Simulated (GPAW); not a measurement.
# GaAs: converging an optical spectrum

Aim: the k-mesh of the sum at mesh points that the static response and the spectrum of GaAs need.

Method: DFT, PBE, plane-wave PAW (GPAW data sets), scalar-relativistic, RPA, optical limit, in GPAW 26.7.0.

Most raw output is cut from this account.

## Step 1: Starting point

The structure is cubic, space group F-43m (No. 216). Conventional cell: a = 5.654 Å, b = 5.654 Å, c = 5.654 Å, α = 90.00°, β = 90.00°, γ = 90.00°. Nearest to As lie 4 Ga at 2.45 Å. Nearest to Ga lie 4 As at 2.45 Å. Farther neighbours are not listed.

As a file:

```cif
data_structure
_symmetry_space_group_name_H-M 'P 1'
_symmetry_Int_Tables_number 1
_cell_length_a 3.9978
_cell_length_b 3.9978
_cell_length_c 3.9978
_cell_angle_alpha 60.000
_cell_angle_beta 60.000
_cell_angle_gamma 60.000
_cell_volume 45.18
loop_
_atom_site_label
_atom_site_type_symbol
_atom_site_fract_x
_atom_site_fract_y
_atom_site_fract_z
_atom_site_occupancy
As1 As 0.75000 0.75000 0.75000 1
Ga2 Ga 0.00000 0.00000 0.00000 1
```

## Step 2: Ground state

The self-consistent density comes first; it also tells whether there is a gap, which decides the occupations and the need for a Drude term.

File gs.py:

```python
from ase import Atoms
from ase.dft.bandgap import bandgap
from gpaw import GPAW, PW, FermiDirac

atoms = Atoms(['As', 'Ga'],
              cell=[[0.000000000000, 2.826850000000, 2.826850000000],
                    [2.826850000000, 0.000000000000, 2.826850000000],
                    [2.826850000000, 2.826850000000, 0.000000000000]],
              scaled_positions=[[0.750000000000, 0.750000000000, 0.750000000000],
                                [0.000000000000, 0.000000000000, 0.000000000000]],
              pbc=[True, True, True])
atoms.calc = GPAW(mode=PW(550), xc='PBE', kpts={'size': (7, 7, 7), 'gamma': True},
                  occupations=FermiDirac(0.05), maxiter=150, txt='gs.txt')
print('energy (eV)', atoms.get_potential_energy())
print('Fermi level (eV)', atoms.calc.get_fermi_level())
print('valence electrons', atoms.calc.get_number_of_electrons())
print('gap (eV)', bandgap(atoms.calc, output=None)[0])
print('direct gap (eV)', bandgap(atoms.calc, direct=True, output=None)[0])
atoms.calc.write('gs.gpw')
```

On the command line:

```console
> OMP_NUM_THREADS=1 python gs.py
```

It took 5.8 s on 1 thread of Arm Neoverse V1, shared host; peak memory 0.14 GiB.

There is a gap, 0.59 eV on this mesh (points off the mesh can give less), so no carriers' term is needed.

## Step 3: Bands for the response

The response needs many more empty bands than the density does.

File nscf.py:

```python
from ase.dft.bandgap import bandgap
from gpaw import GPAW, FermiDirac

calc = GPAW('gs.gpw').fixed_density(kpts={'size': (13, 13, 13), 'gamma': True}, nbands=37, convergence={'bands': 31},
                                    occupations=FermiDirac(0.001), txt='nscf.txt')
print('gap (eV)', bandgap(calc, output=None)[0])
print('direct gap (eV)', bandgap(calc, direct=True, output=None)[0])
print('top band over the Fermi level (eV)', min(calc.get_eigenvalues(kpt=k)[30] for k in range(len(calc.get_ibz_k_points()))) - calc.get_fermi_level())
calc.write('full.gpw', mode='all')
```

On the command line:

```console
> OMP_NUM_THREADS=1 python nscf.py
```

Run time: 93 s. Hardware: 1 thread; peak memory 0.23 GiB.

## Step 4: Dielectric function, RPA

Local fields let the induced charge screen the field inside the cell, which as a rule lowers ε, most along directions where the density is uneven.

File df.py:

```python
from gpaw.response.df import DielectricFunction

df = DielectricFunction('full.gpw', frequencies={'type': 'nonlinear', 'domega0': 0.03, 'omega2': 8},
                        ecut=70,
                        eta=0.12,
                        nbands=31,
                        txt='df.txt')
for direction in ['x']:
    df.get_dielectric_function(xc='RPA', direction=direction, filename=f'df_{direction}.csv')
```

On the command line:

```console
> OMP_NUM_THREADS=1 python df.py
```

Run time: 9.9 s. Hardware: 1 thread; peak memory 0.28 GiB.

The Im ε, E ∥ x has structure finer than the step of the table below, so its rows give means over 0.5 eV, whole bins alone (the curve runs from 0 to 14.0 eV). Peaks (eV: height): 0.59: 5.87, 2.17: 12.5, 4.24: 19.8, 6.39: 8.33.

Sum at mesh points, not converged in k; values under the direct gap are tails of Lorentzian lines. Table of Im ε, E ∥ x by photon energy; means over each step:

```csv
photon energy (eV),"Im ε, E ∥ x"
0.5,3.11
1.0,1.27
1.5,3.19
2.0,8.15
2.5,9.80
3.0,10.1
3.5,11.1
4.0,16.0
4.5,17.1
5.0,12.9
5.5,7.78
6.0,6.60
6.5,6.95
7.0,3.55
7.5,3.06
8.0,2.48
8.5,2.25
9.0,2.08
9.5,1.58
10.0,1.53
10.5,1.21
11.0,1.05
11.5,0.920
12.0,0.710
12.5,0.567
13.0,0.538
13.5,0.460
```

## Step 5: K-mesh of the sum at mesh points

A plain sum over mesh points converges slowly, because sharp features of the joint density of states are sampled at few places.

df.py is that of step 4.

Each run of this series follows a band step on its own mesh, and only the first axis is run.

```csv
k-mesh of the sum at mesh points,"electronic dielectric constant ε∞, mean over x, y and z (by symmetry where fewer were run)",against the last (%),curve against the last (%),time,memory (GiB)
5×5×5,56.48,+335.39,109.0,15 s,0.27
6×6×6,38,+192.93,74.2,23 s,0.27
8×8×8,22.77,+75.56,39.2,39 s,0.27
9×9×9,19.43,+49.75,31.2,46 s,0.27
11×11×11,15.89,+22.49,24.3,71 s,0.27
13×13×13,14.26,+9.90,15.6,1.7 min,0.28
15×15×15,13.43,+3.50,12.3,2.4 min,0.28
17×17×17,12.97,+0.00,0.0,3.3 min,0.29
```

The curve's departure is the area between Im ε of a run and of the last, over the area under the last, as far as both reach. Times are for 1 thread of Arm Neoverse V1, shared host, the bands' step included.

The Im ε has structure finer than the step of the table below, so its rows give means over 0.25 eV, whole bins alone (the curve runs from 0 to 14.0 eV). Peaks (eV: height): 5×5×5 0.587: 97.9, 2.206: 75.9, 4.245: 47.0; 11×11×11 0.587: 9.55, 2.169: 18.1, 4.200: 26.4, 5.029: 18.2; 17×17×17 2.741: 11.6, 4.245: 20.8.

The runs together. Im ε against photon energy; means over each step:

```csv
photon energy (eV),5×5×5,11×11×11,17×17×17
0.25,10.4,1.10,0.361
0.50,62.4,6.26,1.84
0.75,43.6,4.24,1.43
1.00,8.98,1.28,1.17
1.25,4.31,1.39,2.54
1.50,4.02,4.20,2.39
1.75,7.19,4.57,3.54
2.00,29.8,8.68,6.42
2.25,56.7,13.9,10.4
2.50,13.0,8.07,10.6
2.75,4.80,9.58,11.5
3.00,3.47,10.3,11.2
3.25,4.80,10.4,9.42
3.50,14.8,8.69,8.62
3.75,17.9,12.3,12.2
4.00,27.6,19.7,17.0
4.25,41.0,22.6,19.8
4.50,18.2,10.2,19.1
4.75,11.8,11.2,15.2
5.00,9.91,17.2,8.98
5.25,4.12,11.9,8.77
5.50,3.33,7.88,8.94
5.75,7.87,8.62,9.67
6.00,4.51,5.88,7.29
6.25,2.20,5.03,6.02
6.50,4.25,5.15,5.00
6.75,4.67,5.08,4.84
7.00,3.03,5.36,4.62
7.25,2.16,3.71,3.72
7.50,3.79,2.99,2.84
7.75,4.14,2.43,2.40
8.00,3.82,2.63,2.48
8.25,4.36,2.35,2.43
8.50,3.68,1.84,2.25
8.75,2.77,2.12,2.15
9.00,3.22,1.91,2.02
9.25,2.32,1.95,1.78
9.50,2.25,2.03,1.70
9.75,1.29,1.58,1.63
10.00,0.785,1.31,1.44
10.25,0.649,1.24,1.36
10.50,0.633,1.12,1.17
10.75,0.640,1.28,1.06
11.00,0.836,1.12,1.12
11.25,0.641,0.920,1.06
11.50,0.649,0.880,0.854
11.75,1.15,0.830,0.773
12.00,1.07,0.705,0.731
12.25,1.10,0.654,0.652
12.50,0.860,0.630,0.594
12.75,0.441,0.518,0.551
13.00,0.373,0.518,0.513
13.25,0.332,0.510,0.489
13.50,0.450,0.441,0.466
13.75,0.569,0.445,0.436
```

The last two runs still differ by 3.5 %, so the k-mesh of the sum at mesh points isn't converged to 1 % within this series. The curve still moves by 12 % between the last two runs.

## Step 6: Summary of results

```json
{
  "k-mesh of the sum at mesh points": "not converged (12.97, 3.3 min)"
}
```

**Reading.**  Not converged here: k-mesh of the sum at mesh points. The cheapest run is off by 335.4 %. The other settings weren't varied here. Convergence concerns the numerics only. Excitons and phonon-assisted transitions are missing; PBE gaps are as a rule too small, which pulls the onset down and ε∞ up. In the base run the sum runs over mesh points 0.15 Å⁻¹ apart with no interpolation, so peaks are partly noise of the mesh; over so small a direct gap single mesh points weigh heavily, so ε∞, n and their changes from run to run can be far off.

[Machine, clock and banner lines and Python warnings are left out of the logs.]

[Logs are printed without paths, hosts, clocks, repeated set-up lines and the standing remarks that a program may print on its own settings, such as how far it seeks lower states.]

[Hosts, paths, dates, database ids (printed as entryN), source tags and the programs' standing remarks are cut or masked in the printed files.]
